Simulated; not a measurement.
## The hydrogen on a lattice site H_O in SiO2 (P3_221) at charge +2

Wanted: the geometry of H_O at charge +2 in SiO2 (P3_221), and the states that it brings. We take a cell of 72 host atoms with 1 O taken out and 1 H put in.

Method: plane-wave PAW DFT, PBEsol; relaxation and single points of a defect supercell at fixed charge in a uniform background.

### Step 1. The structure

The cell holds 72 atoms: 24 Si, 47 O and 1 H. Cell: a = 9.896 Å, b = 9.896 Å, c = 10.882 Å, α = 90.0°, β = 90.0°, γ = 120.0°. It derives from SiO2 (space group P3_221). Nearest the centre at fractional (0.294, 0.427, 0.441): H5 at 0.00 Å, Si11 at 1.62 Å, Si21 at 1.62 Å, O17 at 2.63 Å, O25 at 2.64 Å, O7 at 2.64 Å, O27 at 2.65 Å, O15 at 2.67 Å. The cell carries charge +2.

The host's dielectric constants go in as inputs: (2.49, 2.49, 2.52) for the electrons alone, (4.62, 4.62, 4.85) with the ions, from a response run on this crystal (DFPT, PBEsol) at that run's own cell.

The cell's shortest repeat is 9.9 Å.

The run is spin-polarised, with the moment locked to 1 μB.

### Step 2. Geometry, PBEsol

Each atom starts 0.05 Å or so off its site in a random direction. Forces are taken at one point at (¼, ¼, ¼). The cell holds 2 electrons fewer than the neutral one, with a uniform background that keeps it neutral on the whole. The electron count is odd, so at least one spin is unpaired; this run locks the moment at 1 μB.

A first try with fixed occupations did not converge (148 cycles in all, 5.5 min). This run has a Fermi–Dirac width of 0.01 eV.

File qp2_M1.relax_smeared/input.yaml:

```yaml
crystal:
  lattice:
    - [9.89597334, 0.0, 0.0]
    - [-4.94798667, 8.57016431, 0.0]
    - [0.0, 0.0, 10.88247842]
  atoms:
    - { symbol: Si, position: [0.0, 0.23518716, 0.16666667] }
    - { symbol: Si, position: [0.26481284, 0.26481284, 0.0] }
    - { symbol: Si, position: [0.23518716, 0.0, 0.33333333] }
    - { symbol: O, position: [0.0728039, 0.36653248, 0.27390324] }
    - { symbol: H, position: [0.29372858, 0.4271961, 0.44056991] }
    - { symbol: O, position: [0.13346752, 0.20627142, 0.10723658] }
    - { symbol: O, position: [0.20627142, 0.13346752, 0.39276342] }
    - { symbol: O, position: [0.4271961, 0.29372858, 0.05943009] }
    - { symbol: O, position: [0.36653248, 0.0728039, 0.22609676] }
    - { symbol: Si, position: [0.0, 0.23518716, 0.66666667] }
    - { symbol: Si, position: [0.26481284, 0.26481284, 0.5] }
    - { symbol: Si, position: [0.23518716, 0.0, 0.83333333] }
    - { symbol: O, position: [0.0728039, 0.36653248, 0.77390324] }
    - { symbol: O, position: [0.29372858, 0.4271961, 0.94056991] }
    - { symbol: O, position: [0.13346752, 0.20627142, 0.60723658] }
    - { symbol: O, position: [0.20627142, 0.13346752, 0.89276342] }
    - { symbol: O, position: [0.4271961, 0.29372858, 0.55943009] }
    - { symbol: O, position: [0.36653248, 0.0728039, 0.72609676] }
    - { symbol: Si, position: [0.0, 0.73518716, 0.16666667] }
    - { symbol: Si, position: [0.26481284, 0.76481284, 0.0] }
    - { symbol: Si, position: [0.23518716, 0.5, 0.33333333] }
    - { symbol: O, position: [0.0728039, 0.86653248, 0.27390324] }
    - { symbol: O, position: [0.29372858, 0.9271961, 0.44056991] }
    - { symbol: O, position: [0.13346752, 0.70627142, 0.10723658] }
    - { symbol: O, position: [0.20627142, 0.63346752, 0.39276342] }
    - { symbol: O, position: [0.4271961, 0.79372858, 0.05943009] }
    - { symbol: O, position: [0.36653248, 0.5728039, 0.22609676] }
    - { symbol: Si, position: [0.0, 0.73518716, 0.66666667] }
    - { symbol: Si, position: [0.26481284, 0.76481284, 0.5] }
    - { symbol: Si, position: [0.23518716, 0.5, 0.83333333] }
    - { symbol: O, position: [0.0728039, 0.86653248, 0.77390324] }
    - { symbol: O, position: [0.29372858, 0.9271961, 0.94056991] }
    - { symbol: O, position: [0.13346752, 0.70627142, 0.60723658] }
    - { symbol: O, position: [0.20627142, 0.63346752, 0.89276342] }
    - { symbol: O, position: [0.4271961, 0.79372858, 0.55943009] }
    - { symbol: O, position: [0.36653248, 0.5728039, 0.72609676] }
    - { symbol: Si, position: [0.5, 0.23518716, 0.16666667] }
    - { symbol: Si, position: [0.76481284, 0.26481284, 0.0] }
    - { symbol: Si, position: [0.73518716, 0.0, 0.33333333] }
    - { symbol: O, position: [0.5728039, 0.36653248, 0.27390324] }
    - { symbol: O, position: [0.79372858, 0.4271961, 0.44056991] }
    - { symbol: O, position: [0.63346752, 0.20627142, 0.10723658] }
    - { symbol: O, position: [0.70627142, 0.13346752, 0.39276342] }
    - { symbol: O, position: [0.9271961, 0.29372858, 0.05943009] }
    - { symbol: O, position: [0.86653248, 0.0728039, 0.22609676] }
    - { symbol: Si, position: [0.5, 0.23518716, 0.66666667] }
    - { symbol: Si, position: [0.76481284, 0.26481284, 0.5] }
    - { symbol: Si, position: [0.73518716, 0.0, 0.83333333] }
    - { symbol: O, position: [0.5728039, 0.36653248, 0.77390324] }
    - { symbol: O, position: [0.79372858, 0.4271961, 0.94056991] }
    - { symbol: O, position: [0.63346752, 0.20627142, 0.60723658] }
    - { symbol: O, position: [0.70627142, 0.13346752, 0.89276342] }
    - { symbol: O, position: [0.9271961, 0.29372858, 0.55943009] }
    - { symbol: O, position: [0.86653248, 0.0728039, 0.72609676] }
    - { symbol: Si, position: [0.5, 0.73518716, 0.16666667] }
    - { symbol: Si, position: [0.76481284, 0.76481284, 0.0] }
    - { symbol: Si, position: [0.73518716, 0.5, 0.33333333] }
    - { symbol: O, position: [0.5728039, 0.86653248, 0.27390324] }
    - { symbol: O, position: [0.79372858, 0.9271961, 0.44056991] }
    - { symbol: O, position: [0.63346752, 0.70627142, 0.10723658] }
    - { symbol: O, position: [0.70627142, 0.63346752, 0.39276342] }
    - { symbol: O, position: [0.9271961, 0.79372858, 0.05943009] }
    - { symbol: O, position: [0.86653248, 0.5728039, 0.22609676] }
    - { symbol: Si, position: [0.5, 0.73518716, 0.66666667] }
    - { symbol: Si, position: [0.76481284, 0.76481284, 0.5] }
    - { symbol: Si, position: [0.73518716, 0.5, 0.83333333] }
    - { symbol: O, position: [0.5728039, 0.86653248, 0.77390324] }
    - { symbol: O, position: [0.79372858, 0.9271961, 0.94056991] }
    - { symbol: O, position: [0.63346752, 0.70627142, 0.60723658] }
    - { symbol: O, position: [0.70627142, 0.63346752, 0.89276342] }
    - { symbol: O, position: [0.9271961, 0.79372858, 0.55943009] }
    - { symbol: O, position: [0.86653248, 0.5728039, 0.72609676] }
  host:
    repeats: [2, 2, 2]
    atoms:
      - { symbol: Si, position: [0.0, 0.47037431, 0.33333333] }
      - { symbol: Si, position: [0.52962569, 0.52962569, 0.0] }
      # ... 7 more atoms of the perfect host
total_charge: 2
basis:
  ecutwfc: 420
  xc_grid: 2
hamiltonian:
  xc: pbesol
kpoints:
  mp_grid: { grid: [1, 1, 1], shift: [0.25, 0.25, 0.25] }
magnetization:
  spin_polarized: true
  initial_magnetization: 1
  spin_locking: { lock_magnetization: hard }
scf:
  occupations: { method: fermi_dirac, width: 0.01 }
  max_iter: 80
output:
  forces: true
  charged_corrections:
    epsilon: [2.49, 2.49, 2.52]
    static_epsilon: [4.62, 4.62, 4.85]
    defect_position: [0.293451, 0.427731, 0.440576]
relax:
  f_tol: 0.02
  max_steps: 80
  random_displacement: { amplitude: 0.05, seed: 2072 }
checkpoint:
  write: "../qp2_M1.relax_smeared.run"
  compress: false
  write_wavefunctions: true
  write_every: 100000
```

Started as:

```
$ dft run input.yaml --threads 8 --pin off --max-ram 22609MiB --backend cpu --events-out ev --progress --plain --runs-dir out
```

Numbers of over 12 decimals in the logs are rounded to 6 here.

Log:

```text
[... repeated set-up lines and file paths are left out, and long positions are rounded to six places ...]
Engine: dft, aarch64-unknown-linux-gnu
Pseudopotentials: kind: paw
Pseudopotential: Si, paw, valence charge 4, recommended cutoff 420 eV (normal), Si.paw
Pseudopotential: O, paw, valence charge 6, recommended cutoff 420 eV (normal), O.paw
Pseudopotential: H, paw, valence charge 1, recommended cutoff 420 eV (normal), H.paw
Functional definition: PBEsol
  exchange = pbesol_x
  correlation = pbesol_c
Crystal: 72 atoms, lattice volume = 922.944 Å³
Basis set: ecut = 420 eV, 18049 PW (Γ), exchange–correlation on 144×144×150 points (8 copies of the dense FFT grid, shifted against one another)
Bands: 261, of which v1, the nominal top of the filled ones, is band 189 counted from 1 (188 counted from 0)
Symmetry: 1 space group operations
k-points: 1
Non-local potential: Si, projectors of the file, l = 0: 2, l = 1: 2, l = 2: 2
Non-local potential: O, projectors of the file, l = 0: 2, l = 1: 2, l = 2: 1
Non-local potential: H, projectors of the file, l = 0: 2, l = 1: 1
PAW form: soft (Blöchl's): semilocal exchange-correlation on the pseudo side does not see the compensation charge
PAW frozen core: Si, regenerated for the run's functional, and the local potential with it (the file was generated under x = pbe(κ = 0.804, μ = 0.219515), c = pbe(β = 0.066725))
PAW frozen core: O, regenerated for the run's functional, and the local potential with it (the file was generated under x = pbe(κ = 0.804, μ = 0.219515), c = pbe(β = 0.066725))
PAW one-centre angular grid: Si, 110 points (default); XC on 64 Gauss nodes
PAW one-centre angular grid: O, 110 points (default); XC on 64 Gauss nodes
PAW one-centre angular grid: H, 110 points (default); XC on 64 Gauss nodes
Initial density: superposition of atomic densities (chi_scale 0.1, normalization cell, long waves kept (reshape's long-wave potential 0.25 eV rms))
Starting moments: Σ|m| = 1 μB on 72 of 72 sites
Initial wavefunctions: pseudopotential atomic-orbital guess
Functional: x = pbesol(κ = 0.804, μ = 0.123457), c = pbesol(β = 0.046)
SCF iter   1: F=—  HF=-41416.041824 eV  |F-HF|=—  |Δ(HF+E_count)|=         —  Δρ=6.40e-2 (↑6.40e-2 ↓6.37e-2)  dr2=1.38e2  dr2_m=2.17e-1  M=1.000 μB ∫|m|=1.023 μB  β_m=0.30  ethr=3.10e-3  ⟨swp⟩=6.0  Hψ=2142  notcnv=0  defer=118
preconditioner: auto → Resta (q_TF=auto, 2.350 Å⁻¹)  ε∞=2.8  [insulator: Δε(μ)=0.042 eV  Ē_g=17.636 eV  σ=0.010 eV  W_gap=0.78  n_scr=212 (ndim 8)  ℏωp=23.7 eV  f_vac=0.004  D(μ)=19.22/eV (n_scr^D=120)  ε∞_Penn≈2.8]
spin=Collinear: Resta preconditioning applied to the charge; magnetization (m = ρ↑ − ρ↓) channel mixes plain (no charge-response kernel on spin).
SCF iter   2: F=—  HF=-41382.428614 eV  |F-HF|=—  |Δ(HF+E_count)|=    3.36e1  Δρ=2.95e-2 (↑2.95e-2 ↓2.95e-2)  dr2=2.99e1  dr2_m=6.11e-2  M=1.000 μB ∫|m|=1.049 μB  β_m=0.41  ethr=3.10e-3  ⟨swp⟩=3.0  Hψ=996  notcnv=0  defer=136
SCF iter   3: F=—  HF=-41375.831868 eV  |F-HF|=—  |Δ(HF+E_count)|=    6.60e0  Δρ=2.10e-2 (↑1.37e-2 ↓2.10e-2)  dr2=7.49e0  dr2_m=4.02e-1  M=1.000 μB ∫|m|=1.128 μB  β_m=0.44  ethr=3.10e-3  ⟨swp⟩=3.0  Hψ=778  notcnv=0  defer=136
SCF iter   4: F=—  HF=-41375.263624 eV  |F-HF|=—  |Δ(HF+E_count)|=   5.68e-1  Δρ=1.24e-2 (↑8.56e-3 ↓1.24e-2)  dr2=2.84e0  dr2_m=1.31e-1  M=1.000 μB ∫|m|=1.092 μB  β_m=0.49  ethr=1.99e-3  ⟨swp⟩=2.0  Hψ=610  notcnv=0  defer=136
SCF iter   5: F=—  HF=-41375.477997 eV  |F-HF|=—  |Δ(HF+E_count)|=   2.14e-1  Δρ=1.17e-2 (↑4.68e-3 ↓1.17e-2)  dr2=2.49e0  dr2_m=1.69e-1  M=1.000 μB ∫|m|=1.146 μB  β_m=0.38  ethr=7.52e-4  ⟨swp⟩=3.0  Hψ=729  notcnv=0  defer=136
SCF iter   6: F=—  HF=-41375.192844 eV  |F-HF|=—  |Δ(HF+E_count)|=   2.85e-1  Δρ=7.19e-3 (↑1.57e-3 ↓7.19e-3)  dr2=8.61e-1  dr2_m=8.76e-2  M=1.000 μB ∫|m|=1.126 μB  β_m=0.38  ethr=6.61e-4  ⟨swp⟩=2.0  Hψ=498  notcnv=0  defer=136
SCF iter   7: F=—  HF=-41375.124049 eV  |F-HF|=—  |Δ(HF+E_count)|=   6.88e-2  Δρ=4.86e-3 (↑9.57e-4 ↓4.86e-3)  dr2=3.65e-1  dr2_m=4.67e-2  M=1.000 μB ∫|m|=1.106 μB  β_m=0.69  ethr=2.28e-4  ⟨swp⟩=1.5  Hψ=495  notcnv=0  defer=136
SCF iter   8: F=—  HF=-41375.112397 eV  |F-HF|=—  |Δ(HF+E_count)|=   1.17e-2  Δρ=2.87e-3 (↑9.91e-4 ↓2.87e-3)  dr2=1.36e-1  dr2_m=1.53e-2  M=1.000 μB ∫|m|=1.092 μB  β_m=0.67  ethr=9.68e-5  ⟨swp⟩=3.0  Hψ=544  notcnv=0  defer=136
SCF iter   9: F=—  HF=-41375.124960 eV  |F-HF|=—  |Δ(HF+E_count)|=   1.26e-2  Δρ=3.54e-3 (↑4.78e-4 ↓3.54e-3)  dr2=2.07e-1  dr2_m=2.47e-2  M=1.000 μB ∫|m|=1.104 μB  β_m=0.58  ethr=3.61e-5  ⟨swp⟩=3.0  Hψ=604  notcnv=0  defer=136
SCF iter  10: F=—  HF=-41375.121616 eV  |F-HF|=—  |Δ(HF+E_count)|=   3.34e-3  Δρ=1.28e-3 (↑4.69e-4 ↓1.28e-3)  dr2=2.34e-2  dr2_m=2.39e-3  M=1.000 μB ∫|m|=1.093 μB  β_m=0.49  ethr=3.61e-5  ⟨swp⟩=2.0  Hψ=396  notcnv=0  defer=136
SCF iter  11: F=—  HF=-41375.120555 eV  |F-HF|=—  |Δ(HF+E_count)|=   1.06e-3  Δρ=4.95e-4 (↑1.91e-4 ↓4.95e-4)  dr2=3.60e-3  dr2_m=4.33e-4  M=1.000 μB ∫|m|=1.093 μB  β_m=0.51  ethr=6.21e-6  ⟨swp⟩=2.5  Hψ=647  notcnv=0  defer=136
SCF iter  12: F=—  HF=-41375.120306 eV  |F-HF|=—  |Δ(HF+E_count)|=   2.49e-4  Δρ=6.75e-4 (↑7.92e-5 ↓6.75e-4)  dr2=6.55e-3  dr2_m=9.05e-4  M=1.000 μB ∫|m|=1.093 μB  β_m=0.40  ethr=9.54e-7  ⟨swp⟩=2.5  Hψ=803  notcnv=0  defer=136
SCF iter  13: F=—  HF=-41375.120286 eV  |F-HF|=—  |Δ(HF+E_count)|=   1.95e-5  Δρ=4.08e-4 (↑6.77e-5 ↓4.08e-4)  dr2=2.43e-3  dr2_m=3.18e-4  M=1.000 μB ∫|m|=1.094 μB  β_m=0.32  ethr=9.54e-7  ⟨swp⟩=1.5  Hψ=387  notcnv=0  defer=136
SCF iter  14: F=—  HF=-41375.120323 eV  |F-HF|=—  |Δ(HF+E_count)|=   3.64e-5  Δρ=1.41e-4 (↑4.88e-5 ↓1.41e-4)  dr2=3.08e-4  dr2_m=3.78e-5  M=1.000 μB ∫|m|=1.094 μB  β_m=0.33  ethr=6.45e-7  ⟨swp⟩=1.0  Hψ=386  notcnv=0  defer=136
SCF iter  15: F=—  HF=-41375.120418 eV  |F-HF|=—  |Δ(HF+E_count)|=   9.57e-5  Δρ=6.77e-5 (↑2.63e-5 ↓6.77e-5)  dr2=6.65e-5  dr2_m=9.37e-6  M=1.000 μB ∫|m|=1.094 μB  β_m=0.32  ethr=8.18e-8  ⟨swp⟩=2.0  Hψ=658  notcnv=0  defer=136
SCF iter  16: F=—  HF=-41375.120449 eV  |F-HF|=—  |Δ(HF+E_count)|=   3.07e-5  Δρ=4.02e-5 (↑1.40e-5 ↓4.02e-5)  dr2=2.42e-5  dr2_m=3.69e-6  M=1.000 μB ∫|m|=1.094 μB  β_m=0.33  ethr=1.76e-8  ⟨swp⟩=2.5  Hψ=629  notcnv=0  defer=136
SCF iter  17: F=—  HF=-41375.120462 eV  |F-HF|=—  |Δ(HF+E_count)|=   1.27e-5  Δρ=2.01e-5 (↑8.87e-6 ↓2.01e-5)  dr2=6.02e-6  dr2_m=9.11e-7  M=1.000 μB ∫|m|=1.094 μB  β_m=0.33  ethr=2.65e-9  ⟨swp⟩=3.0  Hψ=1198  notcnv=0
SCF iter  18: F=—  HF=-41375.120465 eV  |F-HF|=—  |Δ(HF+E_count)|=   2.94e-6  Δρ=7.57e-6 (↑5.51e-6 ↓7.57e-6)  dr2=1.06e-6  dr2_m=1.38e-7  M=1.000 μB ∫|m|=1.094 μB  β_m=0.35  ethr=1.60e-9  ⟨swp⟩=2.5  Hψ=1002  notcnv=0
[...]
relax step   4: F+E_penalty+E_count = -41377.83971634 eV  Δ(F+E_penalty+E_count) = -8.767e-2 eV  max|allowed force component| = 3.577e-1 eV/Å  Δτ_max = 0.2000 Å  (13 SCF iters, dr2 threshold 4.93e-5 eV, accepted)
relax step   5: F+E_penalty+E_count = -41377.84912848 eV  Δ(F+E_penalty+E_count) = -9.412e-3 eV  max|allowed force component| = 8.614e-2 eV/Å  Δτ_max = 0.0259 Å  (10 SCF iters, dr2 threshold 1.18e-5 eV, accepted)
relax step   6: F+E_penalty+E_count = -41377.85066430 eV  Δ(F+E_penalty+E_count) = -1.536e-3 eV  max|allowed force component| = 5.478e-2 eV/Å  Δτ_max = 0.0046 Å  (11 SCF iters, dr2 threshold 4.64e-7 eV, accepted)
relax step   7: F+E_penalty+E_count = -41377.85418066 eV  Δ(F+E_penalty+E_count) = -3.516e-3 eV  max|allowed force component| = 7.893e-2 eV/Å  Δτ_max = 0.0740 Å  (20 SCF iters, accepted)
relax step   8: F+E_penalty+E_count = -41377.85503878 eV  Δ(F+E_penalty+E_count) = -8.581e-4 eV  max|allowed force component| = 6.479e-2 eV/Å  Δτ_max = 0.0273 Å  (14 SCF iters, dr2 threshold 2.52e-6 eV, accepted)
relax step   9: F+E_penalty+E_count = -41377.85550407 eV  Δ(F+E_penalty+E_count) = -4.653e-4 eV  max|allowed force component| = 1.917e-2 eV/Å  Δτ_max = 0.0137 Å  (12 SCF iters, dr2 threshold 2.83e-6 eV, accepted)
iter 1 solved again at ethr=5.84e-11 eV; its pass at ethr=3.10e-3 eV (dr2=2.20e-7 eV) is discarded
SCF iter   1: F=—  HF=-41377.855504 eV  |F-HF|=—  |Δ(HF+E_count)|=         —  Δρ=2.06e-6 (↑1.21e-6 ↓2.06e-6)  dr2=2.20e-7  dr2_m=4.41e-9  M=1.000 μB ∫|m|=1.095 μB  β_m=0.30  ethr=5.84e-11  ⟨swp⟩=1.0  Hψ=1456  notcnv=0  defer=130
SCF iter   2: F=—  HF=-41377.855504 eV  |F-HF|=—  |Δ(HF+E_count)|=   7.31e-9  Δρ=1.01e-6 (↑9.44e-7 ↓1.01e-6)  dr2=1.47e-7  dr2_m=4.77e-10  M=1.000 μB ∫|m|=1.095 μB  β_m=0.48  ethr=5.82e-11  ⟨swp⟩=1.0  Hψ=392  notcnv=0  defer=130
SCF iter   3: F=—  HF=-41377.855504 eV  |F-HF|=—  |Δ(HF+E_count)|=   1.83e-8  Δρ=1.12e-6 (↑6.60e-7 ↓1.12e-6)  dr2=1.10e-7  dr2_m=1.56e-9  M=1.000 μB ∫|m|=1.095 μB  β_m=0.57  ethr=2.65e-11  ⟨swp⟩=2.0  Hψ=908  notcnv=0
iter 4 did not close the SCF: its close was put off for a magnetic moment that had not settled (scf_convergence_deferred on its scf_iter line)
SCF iter   4: F=-41377.855504 eV  HF=-41377.855504 eV  |F-HF|=6.13e-8  |Δ(HF+E_count)|=   1.44e-8  Δρ=1.63e-6 (↑4.42e-7 ↓1.63e-6)  dr2=7.65e-8  dr2_m=4.08e-9  M=1.000 μB ∫|m|=1.095 μB  β_m=0.47  ethr=2.65e-11  ⟨swp⟩=3.0  Hψ=1183  notcnv=0
SCF iter   5: F=-41377.855504 eV  HF=-41377.855504 eV  |F-HF|=1.55e-8  |Δ(HF+E_count)|=   4.99e-9  Δρ=5.14e-7 (↑3.57e-7 ↓5.14e-7)  dr2=2.24e-8  dr2_m=2.77e-10  M=1.000 μB ∫|m|=1.095 μB  ethr=2.03e-11  ⟨swp⟩=2.0  Hψ=1095  notcnv=0
SCF 10 converged in 5 iterations: F = -41377.855504 eV  dr2 = 2.24e-8
relax step  10: F+E_penalty+E_count = -41377.85550418 eV  Δ(F+E_penalty+E_count) = -1.038e-7 eV  max|allowed force component| = 1.916e-2 eV/Å  Δτ_max = 0.0000 Å  (5 SCF iters, accepted)
NSCF: frozen V_eff on 1 k-points
the band table was solved once a step of the walk had ended and its energy, with any forces and stress, was formed, with the checks that follow a solve (2418 applications of the Hamiltonian). They found nothing against the state; [...]
SCF converged after 5 iterations
Magnetization: 1.0000 μB (189.0000 up, 188.0000 down)
Absolute magnetization: 1.0955 μB (∫|ρ↑−ρ↓|, with the PAW one-centre terms)
Spin contamination: 0.0003 ħ² per cell (⟨S²⟩ above its minimum at these occupations)
Per-site moments (μB) at R_I (Å): [(-0.000133788, 0.665734), (-0.000433445, 0.667991), (-0.000169071, 0.665817), [... 69 left out ...]
Free energy (F): -41377.855504 eV
Harris-Foulkes:  -41377.855504 eV  (|F-HF|=1.55e-8)
Internal energy: -41377.840437 eV  (E = F + TS)
E sigma→0 (E₀):  -41377.847970 eV
Entropy (-TS):   -0.015067 eV (-0.209 meV/atom)
Fermi energy:    2.176459 (↑ 4.457816, ↓ 2.176372) eV
--- Per-component energies (eV) ---
  E_band       = -1737.048630
  E_kinetic    = 9418.398087
  E_local      = -23450.865245  (includes V_loc(G=0)·N_el)
  E_nonlocal   = 2851.113152
  E_hartree    = 8387.563647
  E_xc         = -4749.823309
  E_vxc        = -5535.661140  (∫ρ·V_xc dr)
  E_paw        = -19184.157131  (= ΣΔE_a)
  E_vpaw       = -1795.282633  (= ΣTr[D̂ρ^β])
  E_aug_tail   = 0.120276  (compensation charges beyond the density's cutoff)
  E_ewald      = -14652.605901
  E_core_change = 2.415987  (= ΣΔE_core)
  E_smearing   = -0.015067  (= −TS)
  E_closure    = -0.000000  (closes the sum)
  E_deformation_potential = 23.242411  (in the stress; not in F)
  Σ components = -41377.855504   (vs F -41377.855504, Δ=0.00e0)
--- Forces (eV/Å), atoms counted from 1 ---
  atom   1  Si     0.00289062     0.00498467     0.00640687
  atom   2  Si     0.00101757     0.00541704    -0.00273741
  [... 1 atom left out ...]
  atom   4  O     -0.00226015    -0.00254402    -0.00457493
  atom   5  H      0.00084134    -0.00082760     0.00193817
  [... 1 atom left out ...]
  atom   7  O      0.00338781    -0.00264177    -0.00690147
  [... 3 atoms left out ...]
  atom  11  Si     0.00165379    -0.00683873     0.00825753
  [... 3 atoms left out ...]
  atom  15  O     -0.00502590     0.00256107     0.00567224
  [... 1 atom left out ...]
  atom  17  O      0.00353996    -0.00066545     0.00104716
  [... 3 atoms left out ...]
  atom  21  Si     0.00246720    -0.00214094     0.00694367
  [... 3 atoms left out ...]
  atom  25  O      0.00113466    -0.00179127    -0.00319596
  [... 1 atom left out ...]
  atom  27  O      0.00282141     0.00359863    -0.00717274
  [... 8 atoms left out ...]
  atom  36  O      0.00036752     0.00098348     0.00337168
  [... 36 atoms left out ...]
  max |Σ_I F_I| component: 2.29e-6 eV/Å
--- Charged-cell corrections in eV (Makov–Payne, q = +2.000 e, ε = [4.620, 4.620, 4.850]) ---
  F (periodic)     = -41377.855504  (uncorrected; the corrections below are reported, never added to it)
  E_corr1          = +1.789427  (monopole, q²α_M/2ε̄L, of the cell on which ε is isotropic)
  F Makov-Payne    = -41376.066077  (F + E_corr1; no measured alignment; for a localised charge, not one spread in a band: unchecked)
  no potential alignment in this run, which stands beside a crystal: run the host's input off dft write-host-input, and read the two finished runs by dft place-levels (neither reads a slab, a wire or a sheet, whose cell leaves a vacuum)
--- Band table (eV) ---
  k-point 0 ↑: bands = ["-16.9434", "-16.8577", "-16.7719", "-16.6990", [... 253 left out ...] "13.8185", "13.9276", "13.9612", "14.0126"]
  k-point 0 ↓: bands = ["-16.9292", "-16.8450", "-16.7482", "-16.6726", [... 253 left out ...] "13.8263", "13.9360", "13.9703", "14.0208"]
--- Relaxed structure (10 steps of the walk, 10 accepted, 0 SCFs on fresh bases) ---
  F+E_penalty+E_count = -41377.85550418 eV   max|allowed force component| = 1.916e-2 eV/Å
  atoms:
    - { symbol: Si, position: [-0.002384, 0.229147, 0.165992] }
    - { symbol: Si, position: [0.264339, 0.264436, -0.001010] }
    [... 1 atom left out ...]
    - { symbol: O, position: [0.072769, 0.354692, 0.280426] }
    - { symbol: H, position: [0.293816, 0.413479, 0.429944] }
    [... 1 atom left out ...]
    - { symbol: O, position: [0.209157, 0.131368, 0.390116] }
    [... 3 atoms left out ...]
    - { symbol: Si, position: [0.262127, 0.253193, 0.500517] }
    [... 3 atoms left out ...]
    - { symbol: O, position: [0.130559, 0.217028, 0.599395] }
    [... 1 atom left out ...]
    - { symbol: O, position: [0.427736, 0.301837, 0.560299] }
    [... 3 atoms left out ...]
    - { symbol: Si, position: [0.232402, 0.498334, 0.326651] }
    [... 3 atoms left out ...]
    - { symbol: O, position: [0.210902, 0.618106, 0.409047] }
    [... 1 atom left out ...]
    - { symbol: O, position: [0.370592, 0.567878, 0.228668] }
    [... 8 atoms left out ...]
    - { symbol: O, position: [0.365022, 0.574819, 0.725070] }
    [... 36 atoms left out ...]
```

The job ended after 4.6 min (8 threads of Arm Neoverse V2, shared host; peak memory 2.7 GiB; 27 min of CPU time).

(Continued in part 2 of 2.)

[Logs are printed without paths, hosts, clocks, repeated set-up lines and the standing remarks that a program may print on its own settings, such as how far it seeks lower states.]

[Hosts, paths, dates, database ids (printed as entryN), source tags and the programs' standing remarks are cut or masked in the printed files.]

[A defect's name tells the site on which it was built; relaxed atoms can leave that site.]

[For some hosts the program warned that the k-mesh of the response run may be too coarse for force constants and the static dielectric constant; such warnings are not shown here.]
